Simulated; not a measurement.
**TaAlO4 (C2/m) as a reference phase**

A reference phase for chemical potentials: TaAlO4 (C2/m).

Method: plane-wave PAW DFT, PBEsol; relaxation of a reference phase for chemical potentials; PAW set soft_1.

## (1) Set-up

Symmetry: C2/m, No. 12, monoclinic system. Conventional cell: a = 12.135 Å, b = 3.779 Å, c = 6.462 Å, α = 90.00°, β = 107.71°, γ = 90.00°. Nearest to Ta lie 6 O at 1.81 to 2.27 Å. Nearest to Al lie 6 O at 1.82 to 1.98 Å. Nearest to O lie 1 Al at 1.96 Å and 2 Ta at 1.96 Å. O has 1 Al at 1.84 Å and 2 Ta at 1.89 to 2.27 Å nearest. Nearest to O lie 1 Ta at 1.81 Å and 1 Al at 1.82 Å. O has 3 Al at 1.94 to 1.98 Å and 1 Ta at 2.16 Å nearest. Farther neighbours and most contacts between anions are not listed.

## (2) Reference phase

Cell and atoms are relaxed together, until forces and stress fall under their thresholds.

Contents of pbesol/input.yaml:

```yaml
crystal:
  lattice:
    - [6.0676169, -1.8894571, 0.0]
    - [6.0676169, 1.8894571, 0.0]
    - [-1.9659412, 0.0, 6.1553239]
  atoms:
    - { symbol: Ta, position: [0.10581124, 0.10581124, 0.23350194] }
    - { symbol: Ta, position: [0.89418876, 0.89418876, 0.76649806] }
    - { symbol: Al, position: [0.20091992, 0.20091992, 0.82104541] }
    - { symbol: Al, position: [0.79908008, 0.79908008, 0.17895459] }
    - { symbol: O, position: [0.64203824, 0.64203824, 0.20247442] }
    - { symbol: O, position: [0.35796176, 0.35796176, 0.79752558] }
    - { symbol: O, position: [0.05781373, 0.05781373, 0.86483217] }
    - { symbol: O, position: [0.94218627, 0.94218627, 0.13516783] }
    - { symbol: O, position: [0.85870477, 0.85870477, 0.47329336] }
    - { symbol: O, position: [0.14129523, 0.14129523, 0.52670664] }
    - { symbol: O, position: [0.73743754, 0.73743754, 0.85809083] }
    - { symbol: O, position: [0.26256246, 0.26256246, 0.14190917] }
basis:
  ecutwfc: 420
  xc_grid: 2
hamiltonian:
  xc: pbesol
  pseudopotentials: { kind: paw, paw: { folder: soft_1 }, xc_functional: pbe }
kpoints:
  mp_grid: { grid: [7, 7, 5] }
scf:
  occupations: { method: fermi_dirac, width: 0.01 }
  max_iter: 150
output:
  forces: true
  stress: true
relax:
  f_tol: 0.01
  max_steps: 60
  cell: {}
checkpoint:
  write: "../pbesol.run"
  compress: false
  write_wavefunctions: false
  write_every: 100000
```

Command:

```bash
$ dft run input.yaml --threads 4 --pin off --max-ram 15073MiB --backend cpu --events-out ev --progress --plain --runs-dir out
```

Numbers of over 12 decimals in the logs are rounded to 6 here.

The log of the run:

```text
[... repeated set-up lines and file paths are left out, and long positions are rounded to six places ...]
Engine: dft, x86_64-unknown-linux-gnu
Pseudopotentials: kind: paw
Pseudopotential: Ta, paw, valence charge 13, recommended cutoff 420 eV (normal), soft_1/Ta.paw
Pseudopotential: Al, paw, valence charge 3, recommended cutoff 420 eV (normal), soft_1/Al.paw
Pseudopotential: O, paw, valence charge 6, recommended cutoff 420 eV (normal), soft_1/O.paw
Functional definition: PBEsol
  exchange = pbesol_x
  correlation = pbesol_c
Crystal: 12 atoms, lattice volume = 141.135 Å³
Basis set: ecut = 420 eV, 2775 PW (Γ), exchange–correlation on 90×90×90 points (8 copies of the dense FFT grid, shifted against one another)
Bands: 52, of which v1, the nominal top of the filled ones, is band 40 counted from 1 (39 counted from 0)
Symmetry: 4 space group operations
Space group: C2/m (ITA 12), of the structure as read, at distance tolerance 5.2e-5 Å
k-points: 72 of 245
Non-local potential: Ta, projectors of the file, l = 0: 3, l = 1: 2, l = 2: 2, l = 3: 1
Non-local potential: Al, projectors of the file, l = 0: 2, l = 1: 2, l = 2: 1
Non-local potential: O, projectors of the file, l = 0: 2, l = 1: 2, l = 2: 1
PAW form: soft (Blöchl's): semilocal exchange-correlation on the pseudo side does not see the compensation charge
PAW frozen core: Ta, regenerated for the run's functional, and the local potential with it (the file was generated under x = pbe(κ = 0.804, μ = 0.219515), c = pbe(β = 0.066725))
PAW frozen core: Al, regenerated for the run's functional, and the local potential with it (the file was generated under x = pbe(κ = 0.804, μ = 0.219515), c = pbe(β = 0.066725))
PAW frozen core: O, regenerated for the run's functional, and the local potential with it (the file was generated under x = pbe(κ = 0.804, μ = 0.219515), c = pbe(β = 0.066725))
PAW one-centre angular grid: Ta, 590 points (default); XC on 64 Gauss nodes
PAW one-centre angular grid: Al, 110 points (default); XC on 64 Gauss nodes
PAW one-centre angular grid: O, 110 points (default); XC on 64 Gauss nodes
Initial density: superposition of atomic densities (chi_scale 0.1, normalization cell, long waves kept (reshape's long-wave potential 0.10 eV rms))
Initial wavefunctions: pseudopotential atomic-orbital guess
Functional: x = pbesol(κ = 0.804, μ = 0.123457), c = pbesol(β = 0.046)
SCF iter   1: F=—  HF=-25168.501109 eV  |F-HF|=—  |Δ(HF+E_count)|=         —  Δρ=7.46e-2  dr2=8.21e0  ethr=3.10e-3  ⟨swp⟩=6.0  Hψ=14009  notcnv=0  defer=69
preconditioner: auto → Resta (q_TF=auto, 2.482 Å⁻¹)  ε∞=4.6  [insulator: Δε(μ)=4.068 eV  Ē_g=13.159 eV  σ=0.010 eV  W_gap=1.00  n_scr=36 (ndim 8)  ℏωp=25.0 eV  f_vac=0.039  D(μ)=0.00/eV (n_scr^D=0)  ε∞_Penn≈4.6]
SCF iter   2: F=—  HF=-25166.643188 eV  |F-HF|=—  |Δ(HF+E_count)|=    1.86e0  Δρ=3.62e-2  dr2=1.80e0  ethr=3.10e-3  ⟨swp⟩=2.0  Hψ=6951  notcnv=0  defer=424
SCF iter   3: F=—  HF=-25166.270030 eV  |F-HF|=—  |Δ(HF+E_count)|=   3.73e-1  Δρ=1.58e-2  dr2=4.24e-1  ethr=2.25e-3  ⟨swp⟩=2.0  Hψ=5440  notcnv=0  defer=424
SCF iter   4: F=—  HF=-25166.204507 eV  |F-HF|=—  |Δ(HF+E_count)|=   6.55e-2  Δρ=5.53e-3  dr2=3.77e-2  ethr=5.29e-4  ⟨swp⟩=2.0  Hψ=5827  notcnv=0  defer=424
SCF iter   5: F=—  HF=-25166.217115 eV  |F-HF|=—  |Δ(HF+E_count)|=   1.26e-2  Δρ=3.90e-3  dr2=1.97e-2  ethr=4.71e-5  ⟨swp⟩=2.4  Hψ=6250  notcnv=0  defer=416
SCF iter   6: F=—  HF=-25166.216845 eV  |F-HF|=—  |Δ(HF+E_count)|=   2.70e-4  Δρ=8.92e-4  dr2=2.09e-3  ethr=2.46e-5  ⟨swp⟩=2.2  Hψ=5718  notcnv=0  defer=415
SCF iter   7: F=—  HF=-25166.219844 eV  |F-HF|=—  |Δ(HF+E_count)|=   3.00e-3  Δρ=7.96e-4  dr2=7.60e-4  ethr=2.61e-6  ⟨swp⟩=2.2  Hψ=5919  notcnv=0  defer=415
SCF iter   8: F=—  HF=-25166.220002 eV  |F-HF|=—  |Δ(HF+E_count)|=   1.57e-4  Δρ=1.79e-4  dr2=4.87e-5  ethr=9.50e-7  ⟨swp⟩=2.2  Hψ=5699  notcnv=0  defer=415
SCF iter   9: F=—  HF=-25166.220007 eV  |F-HF|=—  |Δ(HF+E_count)|=   5.36e-6  Δρ=7.50e-5  dr2=8.27e-6  ethr=6.09e-8  ⟨swp⟩=2.4  Hψ=6438  notcnv=0  defer=415
SCF iter  10: F=—  HF=-25166.220021 eV  |F-HF|=—  |Δ(HF+E_count)|=   1.41e-5  Δρ=7.01e-5  dr2=5.54e-6  ethr=1.03e-8  ⟨swp⟩=2.1  Hψ=5769  notcnv=0  defer=415
SCF iter  11: F=—  HF=-25166.220021 eV  |F-HF|=—  |Δ(HF+E_count)|=   3.42e-7  Δρ=2.07e-5  dr2=6.94e-7  ethr=6.92e-9  ⟨swp⟩=2.0  Hψ=5569  notcnv=0  defer=415
SCF iter  12: F=—  HF=-25166.220022 eV  |F-HF|=—  |Δ(HF+E_count)|=   9.42e-7  Δρ=8.68e-6  dr2=1.05e-7  ethr=8.67e-10  ⟨swp⟩=2.0  Hψ=5546  notcnv=0  defer=415
SCF iter  13: F=-25166.220022 eV  HF=-25166.220022 eV  |F-HF|=6.05e-9  |Δ(HF+E_count)|=   5.68e-8  Δρ=2.74e-6  dr2=1.08e-8  ethr=1.25e-10  ⟨swp⟩=4.6  Hψ=11841  notcnv=0
SCF 1 converged in 13 iterations: F = -25166.220022 eV  dr2 = 1.08e-8
  greatest PAW one-centre occupation: 0.999 electrons in one spin orbital (limit 2), on the Ta atom at site 1 (counted from 0), in its partial waves of l = 0
relax step   1: F+E_penalty+E_count = -25166.22002238 eV  Δ(F+E_penalty+E_count) = +0.000e0 eV  max|allowed force component| = 2.537e-1 eV/Å  Δτ_max = 0.0000 Å  P = -0.285 GPa  Ω = 141.135 Å³  (13 SCF iters, dr2 threshold 1.00e-7 eV, accepted)
[... the SCF cycles and remarks between the steps are left out from here to the last step ...]
relax step   2: F+E_penalty+E_count = -25166.22558345 eV  Δ(F+E_penalty+E_count) = -5.561e-3 eV  max|allowed force component| = 5.387e-2 eV/Å  Δτ_max = 0.0083 Å  P = +0.424 GPa  Ω = 140.890 Å³  energy of the carried Pulay correction = +6.489e-4 eV  (5 SCF iters, dr2 threshold 1.20e-6 eV, accepted)
relax step   3: F+E_penalty+E_count = -25166.22585857 eV  Δ(F+E_penalty+E_count) = -2.751e-4 eV  max|allowed force component| = 2.000e-2 eV/Å  Δτ_max = 0.0028 Å  P = +0.109 GPa  Ω = 141.152 Å³  energy of the carried Pulay correction = -4.440e-5 eV  (5 SCF iters, dr2 threshold 1.14e-6 eV, accepted)
relax step   4: F+E_penalty+E_count = -25166.22573960 eV  Δ(F+E_penalty+E_count) = +1.190e-4 eV  max|allowed force component| = 1.511e-2 eV/Å  Δτ_max = 0.0009 Å  P = -0.009 GPa  Ω = 141.238 Å³  energy of the carried Pulay correction = -2.717e-4 eV  (5 SCF iters, dr2 threshold 1.38e-7 eV, accepted)
relax step   5: F+E_penalty+E_count = -25166.22574744 eV  Δ(F+E_penalty+E_count) = -7.843e-6 eV  max|allowed force component| = 7.234e-3 eV/Å  Δτ_max = 0.0007 Å  P = -0.015 GPa  Ω = 141.242 Å³  energy of the carried Pulay correction = -2.825e-4 eV  (5 SCF iters, dr2 threshold 1.43e-8 eV, accepted)
Initial wavefunctions: pseudopotential atomic-orbital guess (no wavefunctions were taken with the density)
iter 1 solved again at ethr=1.50e-7 eV; its pass at ethr=3.10e-3 eV (dr2=1.20e-4 eV) is discarded
SCF iter   1: F=—  HF=-25166.226241 eV  |F-HF|=—  |Δ(HF+E_count)|=         —  Δρ=2.76e-5  dr2=7.48e-8  ethr=1.50e-7  ⟨swp⟩=5.2  Hψ=27369  notcnv=0
SCF iter   2: F=—  HF=-25166.226120 eV  |F-HF|=—  |Δ(HF+E_count)|=   1.21e-4  Δρ=1.44e-5  dr2=3.25e-8  ethr=9.35e-11  ⟨swp⟩=3.2  Hψ=9044  notcnv=0
SCF iter   3: F=—  HF=-25166.226123 eV  |F-HF|=—  |Δ(HF+E_count)|=   3.23e-6  Δρ=6.46e-6  dr2=6.13e-9  ethr=4.06e-11  ⟨swp⟩=2.0  Hψ=5341  notcnv=0
SCF iter   4: F=—  HF=-25166.226124 eV  |F-HF|=—  |Δ(HF+E_count)|=   7.88e-7  Δρ=8.88e-7  dr2=6.14e-10  ethr=7.66e-12  ⟨swp⟩=2.0  Hψ=5447  notcnv=0
SCF iter   5: F=—  HF=-25166.226124 eV  |F-HF|=—  |Δ(HF+E_count)|=   1.15e-8  Δρ=3.34e-7  dr2=1.98e-10  ethr=1.00e-12  ⟨swp⟩=2.0  Hψ=5149  notcnv=0
SCF iter   6: F=-25166.226124 eV  HF=-25166.226124 eV  |F-HF|=6.55e-11  |Δ(HF+E_count)|=  4.07e-10  Δρ=2.39e-7  dr2=1.03e-10  ethr=1.00e-12  ⟨swp⟩=5.0  Hψ=12290  notcnv=0
SCF 6 converged in 6 iterations: F = -25166.226124 eV  dr2 = 1.03e-10
relax step   6: F+E_penalty+E_count = -25166.22612397 eV  Δ(F+E_penalty+E_count) = -3.765e-4 eV  max|allowed force component| = 7.252e-3 eV/Å  Δτ_max = 0.0000 Å  P = -0.011 GPa  Ω = 141.242 Å³  stress off target by 2.99e-2 GPa  SCF on the basis re-selected at this cell (its energy is not comparable with the rows above)  (6 SCF iters)
basis re-selected at this cell: Δ(F+E_penalty+E_count) = -3.765e-4 eV, ΔP = +0.004 GPa vs the last step (what re-selecting the basis moved, of the pressure what is left beyond the Pulay correction that the steps carried, after the strain that the cell walked [...]
SCF converged after 6 iterations
Free energy (F): -25166.226124 eV
Harris-Foulkes:  -25166.226124 eV  (|F-HF|=6.55e-11)
Internal energy: -25166.226124 eV  (E = F + TS)
E sigma→0 (E₀):  -25166.226124 eV
Fermi energy:    8.601480 eV
--- Per-component energies (eV) ---
  E_band       = -537.393194
  E_kinetic    = 2182.988629
  E_local      = -5480.001632  (includes V_loc(G=0)·N_el)
  E_nonlocal   = 426.776290
  E_hartree    = 2075.663561
  E_xc         = -1278.222413
  E_vxc        = -1251.653174  (∫ρ·V_xc dr)
  E_paw        = -18534.995727  (= ΣΔE_a)
  E_vpaw       = -566.837019  (= ΣTr[D̂ρ^β])
  E_aug_tail   = 0.006419  (compensation charges beyond the density's cutoff)
  E_ewald      = -4559.189258
  E_core_change = 0.748007  (= ΣΔE_core)
  E_smearing   = -0.000000  (= −TS)
  E_closure    = 0.000000  (closes the sum)
  Σ components = -25166.226124   (vs F -25166.226124, Δ=0.00e0)
--- Forces (eV/Å), atoms counted from 1 ---
  atom   1  Ta     0.00216531    -0.00000000    -0.00222773
  atom   2  Ta    -0.00216531     0.00000000     0.00222773
  atom   3  Al    -0.00162112    -0.00000000    -0.00441119
  atom   4  Al     0.00162112     0.00000000     0.00441119
  atom   5  O      0.00134624     0.00000000     0.00052768
  atom   6  O     -0.00134624    -0.00000000    -0.00052768
  atom   7  O     -0.00012775     0.00000000     0.00154263
  atom   8  O      0.00012775    -0.00000000    -0.00154263
  atom   9  O      0.00014586    -0.00000000    -0.00725169
  atom  10  O     -0.00014586     0.00000000     0.00725169
  atom  11  O     -0.00138359    -0.00000000     0.00101444
  atom  12  O      0.00138359     0.00000000    -0.00101444
  max |Σ_I F_I| component: 4.34e-19 eV/Å
--- Stress (GPa, compression-positive) ---
       -0.004210       0.000000       0.016433
        0.000000      -0.008046      -0.000000
        0.016427      -0.000000      -0.019362
  P = ⅓ Tr σ = -0.0105 GPa (-0.105 kbar)
--- Relaxed structure (5 steps of the walk, 5 accepted, 1 SCFs on fresh bases) ---
  F+E_penalty+E_count = -25166.22612397 eV   max|allowed force component| = 7.252e-3 eV/Å   (the final SCF, on the basis selected at the relaxed cell)
  cell:  # Å, volume = 141.2424 Å³
    - [6.076279, -1.891041, 0.0016658]
    - [6.076279, 1.891041, 0.0016658]
    - [-1.967058, 0.0, 6.145517]
  atoms:
    - { symbol: Ta, position: [0.105819, 0.105819, 0.231737] }
    - { symbol: Ta, position: [0.894181, 0.894181, 0.768263] }
    - { symbol: Al, position: [0.200943, 0.200943, 0.820494] }
    - { symbol: Al, position: [0.799057, 0.799057, 0.179506] }
    - { symbol: O, position: [0.641454, 0.641454, 0.202090] }
    - { symbol: O, position: [0.358546, 0.358546, 0.797910] }
    - { symbol: O, position: [0.057432, 0.057432, 0.864992] }
    - { symbol: O, position: [0.942568, 0.942568, 0.135008] }
    - { symbol: O, position: [0.858761, 0.858761, 0.474970] }
    - { symbol: O, position: [0.141239, 0.141239, 0.525030] }
    - { symbol: O, position: [0.737718, 0.737718, 0.857698] }
    - { symbol: O, position: [0.262282, 0.262282, 0.142302] }
```

Run time: 19 s. Hardware: 4 threads of Intel Xeon Platinum 8559C (Emerald Rapids), shared host; peak memory 0.85 GiB; 75 s of CPU time.

Step by step:

```tsv
step	energy less that of the first step (eV)	largest force component (eV/Å)	pressure (GPa)	volume (Å³)
1	0.0000	0.2537	-0.29	141.14
2	-0.0056	0.0539	0.42	140.89
3	-0.0058	0.0200	0.11	141.15
4	-0.0057	0.0151	-0.01	141.24
5	-0.0057	0.0072	-0.01	141.24
6*	-0.0061	0.0073	-0.01	141.24
```

Relaxation steps marked * repeat the geometry before them on a plane-wave basis chosen anew for their cell, so energy and pressure can jump there.

The run keeps the 4 symmetry operations that it works with, so distortions that break them were not tested.

```tsv
cell as run	before	after	change
a (Å)	6.355	6.364	+0.1 %
b (Å)	6.355	6.364	+0.1 %
c (Å)	6.462	6.453	-0.1 %
α (°)	106.89	106.91	+0.0 %
β (°)	106.89	106.91	+0.0 %
γ (°)	34.59	34.57	-0.1 %
volume (Å³/atom)	11.76	11.77	+0.1 %
```

The atoms that moved most (Å, as changes of fractional coordinates times the final cell):

```tsv
atom	dx	dy	dz	length
Ta2	-0.004	0.000	0.011	0.011
Ta1	0.004	0.000	-0.011	0.011
O9	-0.003	0.000	0.010	0.011
O10	0.003	0.000	-0.010	0.011
O5	-0.006	0.000	-0.002	0.007
O6	0.006	0.000	0.002	0.007
O7	-0.005	0.000	0.001	0.005
O8	0.005	0.000	-0.001	0.005
```

The relaxed structure:

```xyz
12
Lattice="6.0763 -1.8910 0.0017 6.0763 1.8910 0.0017 -1.9671 0.0000 6.1455" Properties=species:S:1:pos:R:3 pbc="T T T"
Ta    0.8301    0.0000    1.4245
Ta    9.3554    0.0000    4.7244
Al    0.8280    0.0000    5.0430
Al    9.3575    0.0000    1.1058
O     7.3978    0.0000    1.2441
O     2.7877    0.0000    4.9048
O    -1.0035    0.0000    5.3160
O    11.1890    0.0000    0.8328
O     9.5019    0.0000    2.9218
O     0.6836    0.0000    3.2271
O     7.2780    0.0000    5.2735
O     2.9075    0.0000    0.8754
```

Numbers from this step:

- energy per atom on the program's zero: -2097.1855 eV

The relaxation ends with a largest force component of 0.0073 eV/Å and a pressure of -0.01 GPa.

## (3) Results

* formation energy from Ta (bcc), Al (fcc) and O (O2 molecule): -2.998 eV/atom
* volume per atom, start and end: 11.76 and 11.77 Å³
* cell vectors at the end, lengths: 6.364, 6.364, 6.453 Å

What this shows: The cell grew by 0.1 % in volume. First to last step the energy falls by 0.006 eV, across changes of basis; the largest move, 0.011 Å, is that of Ta2 and 1 other atom alike. The energy per atom is on the program's own zero and has a meaning only in differences between runs alike.

[Logs are printed without paths, hosts, clocks, repeated set-up lines and the standing remarks that a program may print on its own settings, such as how far it seeks lower states.]

[Elemental Th, Pa, Ac and Ra were run at their measured lattice, without relaxation.]

[Hosts, paths, dates, database ids (printed as entryN), source tags and the programs' standing remarks are cut or masked in the printed files.]
